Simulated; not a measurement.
## LiF (Fm-3m): refractive index against wavelength

The refractive index of LiF (Fm-3m) below the direct gap (9.09 eV on the mesh) is read from one computed spectrum, n = √(Re ε).

The structure is cubic, space group Fm-3m (No. 225). Conventional cell: a = 4.028 Å, b = 4.028 Å, c = 4.028 Å, α = 90.00°, β = 90.00°, γ = 90.00°. F on site b has 6 Li at 2.01 Å as nearest neighbours. Li on site a has 6 F at 2.01 Å as nearest neighbours.

Method: PBE, independent particles, k-mesh 10×10×10 with interpolation inside its cells, Gaussian parameter 0.1 eV.

Launch of the response step: `dft run input.yaml --threads 4 --pin off --max-ram 8192MiB --backend cpu --events-out ev --progress --plain --runs-dir out`. The run took 2 s, on 4 threads of Intel(R) Xeon(R) Platinum 8488C (Sapphire Rapids), on a shared host.

```tsv
wavelength (nm)	photon energy E (eV)	n
532	2.331	1.4535
450	2.755	1.4572
405	3.061	1.4603
365	3.397	1.4642
308	4.025	1.4729
266	4.661	?
248	4.999	1.4911
```

In the single-oscillator model n² − 1 = E₀E_d/(E₀² − E²), so 1/(n² − 1) = E₀/E_d − E²/(E₀E_d) is linear in E².

Working, on the rows shown:

| x = E² (eV²) | y = 1/(n² − 1) |
| --- | --- |
| 5.43137 | 0.898745 |
| 7.59115 | 0.89013 |
| 9.37179 | 0.883021 |
| 11.5384 | 0.874216 |
| 16.2043 | 0.855114 |
| 24.9936 | 0.817408 |

Means: x̄ = 12.522, ȳ = 0.86977. Σ(x − x̄)(y − ȳ) = -1.059, Σ(x − x̄)² = 254.6. Slope = -1.059 / 254.6 = -0.00416; intercept = ȳ − slope · x̄ = 0.92186. Turned back into n, the line misses the rows shown by at most 0.00031.

**Question.** What does the fit predict for the withheld row, and how well does it do?

**Answer.** At x = 21.725 the line gives y = 0.83149, that is 1.4841. The run gave 1.4841, so the interpolation holds to the digits printed.

Refitted with all rows, the slope is -0.004158 and the intercept 0.92184. These give E₀ = √(intercept/−slope) = 14.89 eV and E_d = E₀/intercept = 16.2 eV; E₀ is 1.6 times the direct gap. The electronic limit at long wavelengths, without lattice vibrations, is n = √(1 + 1/intercept) = 1.444. Excitons are left out and so are local fields; PBE gaps are as a rule too small.

[Logs are printed without paths, hosts, clocks, repeated set-up lines and the standing remarks that a program may print on its own settings, such as how far it seeks lower states.]
